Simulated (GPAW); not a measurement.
**Optical response of GaN**

Wanted: where GaN starts to absorb, how strongly, and its refractive index.

Program: GPAW 26.7.0. Level of theory: DFT, LDA, plane-wave PAW (GPAW data sets), scalar-relativistic, RPA, optical limit. Results are calculated unless marked as measured.

### Step 1. Set-up

Symmetry: F-43m, No. 216, cubic system. The conventional cell has a = 4.507 Å, b = 4.507 Å, c = 4.507 Å, α = 90.00°, β = 90.00°, γ = 90.00°. Ga has 4 N at 1.95 Å nearest. Nearest to N lie 4 Ga at 1.95 Å. Farther neighbours and most contacts between anions are not listed.

As a file:

```
Ga N
1.0
     0.00000    2.25350    2.25350
     2.25350    0.00000    2.25350
     2.25350    2.25350    0.00000
Ga N
1 1
Cartesian
  0.0000 0.0000 0.0000
  1.1268 1.1268 1.1268
```

### Step 2. Dielectric function, RPA

Transitions between filled and empty bands, summed over the zone, give the optical response, so mesh, band count and broadening shape it.

The induced potential is part of this response.

File df.py:

```python
from gpaw.response.df import DielectricFunction

df = DielectricFunction('full.gpw', frequencies={'type': 'nonlinear', 'domega0': 0.03, 'omega2': 8},
                        ecut=50,
                        eta=0.15,
                        nbands=18,
                        txt='df.txt')
for direction in ['x']:
    df.get_dielectric_function(xc='RPA', direction=direction, filename=f'df_{direction}.csv')
```

Command:

```
$ OMP_NUM_THREADS=1 python df.py
```

Numbers of over 12 decimals in the logs are rounded to 6 here.

The log of the run:

```text
Using integrator: PointIntegrator
NonLinearFrequencyDescriptor(from 0.000 to 49.084 eV, 463 points)
Nonperiodic BCs:  [False False False]
Using integrator: PointIntegrator
NonLinearFrequencyDescriptor(from 0.000 to 49.084 eV, 463 points)
Nonperiodic BCs:  [False False False]

Calculating chi0 body with:
    Ground state adapter containing:
    Number of spins: 1
    Number of kpoints: 2197
    Number of irreducible kpoints: 84
    Number of completely occupied states: 4
    Number of partially occupied states: 4

    Linear response parametrization:
    q_c: [0.0, 0.0, 0.0]
    Number of frequency points: 463
    Planewave cutoff: 50.0
    Number of bands: 18
    Number of planewaves: 15
    Broadening (eta): 0.15

Integrating chi0 body.

Symmetries of q_c:
    Direct symmetries (Uq -> q): 24
    Indirect symmetries (TUq -> q): 24
In total 48 allowed symmetries.

84 groups of equivalent kpoints. 96.176604% reduction.

Integral kind: spectral function

Calculating chi0 optical extensions with:
    Ground state adapter containing:
    Number of spins: 1
    Number of kpoints: 2197
    Number of irreducible kpoints: 84
    Number of completely occupied states: 4
    Number of partially occupied states: 4

    Linear response parametrization:
    Number of frequency points: 463
    Planewave cutoff: 50.0
    Number of bands: 18
    Number of planewaves: 15
    Broadening (eta): 0.15
Integrating chi0 head and wings.

Symmetries of q_c:
    Direct symmetries (Uq -> q): 24
    Indirect symmetries (TUq -> q): 24
In total 48 allowed symmetries.

84 groups of equivalent kpoints. 96.176604% reduction.

Integral kind: spectral function wings
```

Run time: 3.1 s. Hardware: 1 thread of Arm Neoverse V2, shared host; peak memory 0.2 GiB.

This step gave:

| Property | Result |
| --- | --- |
| electronic dielectric constant ε∞, mean over x, y and z (by symmetry where fewer were run) | 5.892 |
| main peak of Im epsilon, first axis | 7.097 eV |

Some rows of df_x.csv (energy; Re and Im without local fields; Re and Im with them):

```text
0.000000, 6.079118, 0.000000, 5.891678, 0.000000
0.429336, 6.115784, 0.026570, 5.928757, 0.026889
0.878195, 6.245573, 0.065258, 6.060281, 0.066259
1.347938, 6.558463, 0.175981, 6.378854, 0.179857
1.840057, 6.455281, 0.692305, 6.267780, 0.712559
2.356191, 7.319371, 1.644728, 7.158040, 1.696727
2.898142, 6.646333, 1.261491, 6.441471, 1.312809
3.467895, 7.114584, 2.310120, 6.899679, 2.416474
4.067647, 6.594241, 1.675493, 6.286391, 1.751118
4.699832, 7.153970, 2.786128, 6.785707, 2.921874
5.367152, 7.815824, 4.532704, 7.313531, 4.720539
6.072622, 6.872576, 7.434529, 6.047415, 7.475453
6.819608, 4.508946, 8.199993, 3.851768, 7.848534
7.611886, 2.389417, 7.504620, 1.717872, 6.921662
8.453705, 2.738602, 3.515921, 1.613838, 2.888957
9.349861, 1.249605, 6.890981, 1.331403, 5.346954
10.305790, -0.361005, 5.234465, 0.202327, 4.174892
11.327680, -1.058002, 6.073459, 0.412280, 5.036136
12.422601, -2.871789, 3.145162, -2.158612, 3.815308
13.598673, -2.035681, 1.653518, -1.869082, 1.998453
```

Values under the direct gap are tails of Lorentzian lines. Im ε, E ∥ x against photon energy; read off at these points:

photon energy (eV), Im ε, E ∥ x and a bar:
```
    0.000       0.00 
    0.250       0.02 
    0.500       0.03 
    0.750       0.05 
    1.000       0.08 
    1.250       0.14 #
    1.500       0.31 #
    1.750       0.86 ###
    2.000       0.51 ##
    2.250       1.00 ####
    2.500       1.78 #######
    2.750       1.50 ######
    3.000       1.53 ######
    3.250       1.48 ######
    3.500       2.52 #########
    3.750       2.24 ########
    4.000       1.95 #######
    4.250       1.94 #######
    4.500       3.07 ###########
    4.750       2.97 ###########
    5.000       2.95 ###########
    5.250       4.14 ###############
    5.466       4.91 ##################
    5.500       4.77 ##################
    5.750       4.54 #################
    6.000       7.30 ###########################
    6.073       7.47 ############################
    6.250       6.53 ########################
    6.500       7.10 ###########################
    6.750       7.87 #############################
    7.000       7.90 #############################
    7.097       8.03 ##############################
    7.250       7.30 ###########################
    7.500       6.46 ########################
    7.750       6.85 ##########################
    8.000       5.40 ####################
    8.250       3.71 ##############
    8.500       2.98 ###########
    8.750       4.60 #################
    9.000       5.61 #####################
    9.250       5.43 ####################
    9.500       5.57 #####################
    9.750       5.61 #####################
   10.000       4.37 ################
   10.250       4.23 ################
   10.500       3.80 ##############
   10.750       4.20 ################
   11.000       4.39 ################
   11.250       4.94 ##################
   11.500       4.99 ###################
   11.710       5.33 ####################
   11.750       5.31 ####################
   12.000       5.03 ###################
   12.250       4.57 #################
   12.500       3.54 #############
   12.750       3.31 ############
   13.000       3.09 ############
   13.250       2.82 ###########
   13.500       2.18 ########
   13.750       1.93 #######
```

Re ε, E ∥ x against photon energy:

```
photon energy (eV)  Re ε, E ∥ x
               0.0         5.89
               0.5         5.94
               1.0         6.12
               1.5         6.56
               2.0         6.52
               2.5         6.22
               3.0         6.57
               3.5         6.79
               4.0         6.20
               4.5         6.87
               5.0         7.03
               5.5         6.54
               6.0         6.94
               6.5         5.63
               7.0         3.23
               7.5         1.83
               8.0       -0.515
               8.5         2.02
               9.0         2.11
               9.5         1.09
              10.0       -0.180
              10.5        0.378
              11.0        0.798
              11.5        0.165
              12.0        -1.14
              12.5        -2.07
              13.0        -1.91
              13.5        -2.04
```

Values under the direct gap are tails of Lorentzian lines. The Im ε, E ∥ x by photon energy; read off at these points:

```
photon energy (eV)  without local fields  with local fields
              0.00                     0                  0
              0.50                0.0315             0.0319
              1.00                0.0813             0.0826
              1.50                 0.304              0.311
              2.00                 0.494              0.508
              2.50                  1.72               1.78
              3.00                  1.46               1.53
              3.50                  2.41               2.52
              4.00                  1.86               1.95
              4.50                  2.92               3.07
              5.00                  2.82               2.95
              5.50                  4.60               4.77
              6.00                  7.23               7.30
              6.07                  7.43               7.47
              6.50                  7.46               7.10
              7.00                  8.35               7.90
              7.10                  8.58               8.03
              7.50                  6.94               6.46
              7.67                  7.65               7.05
              8.00                  5.84               5.40
              8.50                  3.72               2.98
              9.00                  7.48               5.61
              9.50                  7.14               5.57
             10.00                  5.28               4.37
             10.50                  4.72               3.80
             11.00                  5.61               4.39
             11.25                  6.15               4.94
             11.50                  5.77               4.99
             12.00                  4.69               5.03
             12.50                  2.94               3.54
             13.00                  2.58               3.09
             13.50                  1.77               2.18
```

The reflectivity at normal incidence, E ∥ x has structure finer than the step of the table below, so its rows give means over 0.5 eV, whole bins alone (the curve runs from 0 to 14.0 eV). Peaks (eV: height): 7.97: 34.9, 9.89: 32.7, 12.42: 43.7, 13.51: 48.7.

Table of reflectivity at normal incidence, E ∥ x by photon energy; means over each step:

```
photon energy (eV)  reflectivity at normal incidence, E ∥ x (%)
               0.5                                         17.5
               1.0                                         18.0
               1.5                                         19.2
               2.0                                         19.5
               2.5                                         20.1
               3.0                                         19.7
               3.5                                         21.1
               4.0                                         19.9
               4.5                                         22.6
               5.0                                         23.5
               5.5                                         25.6
               6.0                                         29.8
               6.5                                         30.0
               7.0                                         32.8
               7.5                                         31.7
               8.0                                         32.0
               8.5                                         19.0
               9.0                                         26.3
               9.5                                         28.9
              10.0                                         29.9
              10.5                                         25.1
              11.0                                         25.8
              11.5                                         30.7
              12.0                                         37.5
              12.5                                         42.3
              13.0                                         42.4
              13.5                                         47.2
```

Table of refractive index n and extinction k by photon energy:

```
photon energy (eV)      n        k
               0.0   2.43        0
               0.5   2.44  0.00654
               1.0   2.47   0.0167
               1.5   2.56   0.0608
               2.0   2.56   0.0994
               2.5   2.52    0.354
               3.0   2.58    0.296
               3.5   2.65    0.475
               4.0   2.52    0.387
               4.5   2.68    0.573
               5.0   2.71    0.546
               5.5   2.70    0.882
               6.0   2.92     1.25
               6.5   2.71     1.31
               7.0   2.43     1.63
               7.5   2.07     1.56
               8.0   1.57     1.72
               8.5   1.68    0.891
               9.0   2.01     1.39
               9.5   1.84     1.51
              10.0   1.45     1.51
              10.5   1.45     1.31
              11.0   1.62     1.35
              11.5   1.61     1.55
              12.0   1.42     1.77
              12.5   1.01     1.76
              13.0  0.929     1.67
              13.5  0.689     1.58
```

From ε follow the optical constants at some laser and lamp lines:

```
wavelength (nm)     n      k  R (%)     1/α
           1550  2.46  0.012   17.7   11 µm
            800  2.57  0.076   19.4  836 nm
            633  2.54  0.103   19.0  489 nm
            532  2.70  0.279   21.6  151 nm
            450  2.52  0.295   19.3  121 nm
            308  2.52  0.375   19.5   65 nm
            248  2.71  0.546   22.9   36 nm
```

Below the direct gap, k and the depth come from the tails of the Lorentzian lines, not from transitions.

Rows near the edge hang on the gap, which this functional as a rule makes too small, and phonon-assisted absorption is left out.

### Step 3. What came out

```yaml
electronic_dielectric_constant_eps_infinity_mean_over_x_y_and_z_by_symmetry_where_fewer_were_run_rpa: 5.89
main_peak_of_im_epsilon_first_axis: 7.10 eV
```

At this level (LDA, RPA) GaN has ε∞ = 5.89 and n = 2.46 at 1550 nm, and Im ε peaks at 7.1 eV. Local fields change the static value along x from 6.08 to 5.89 (-3 %). Distinct maxima of Im ε, read by a parabola through the highest points, lie at 6.06 eV (7.5), 7.10 eV (8.0), 7.67 eV (7.1) and 9.05 eV (5.7). Excitons and phonon-assisted transitions are missing; LDA gaps are as a rule too small, which pulls the onset down and ε∞ up. The sum runs over mesh points, so small or evenly spaced maxima can still be ripples of the mesh.

[Machine, clock and banner lines and Python warnings are left out of the logs.]

[Logs are printed without paths, hosts, clocks, repeated set-up lines and the standing remarks that a program may print on its own settings, such as how far it seeks lower states.]

[Hosts, paths, dates, database ids (printed as entryN), source tags and the programs' standing remarks are cut or masked in the printed files.]
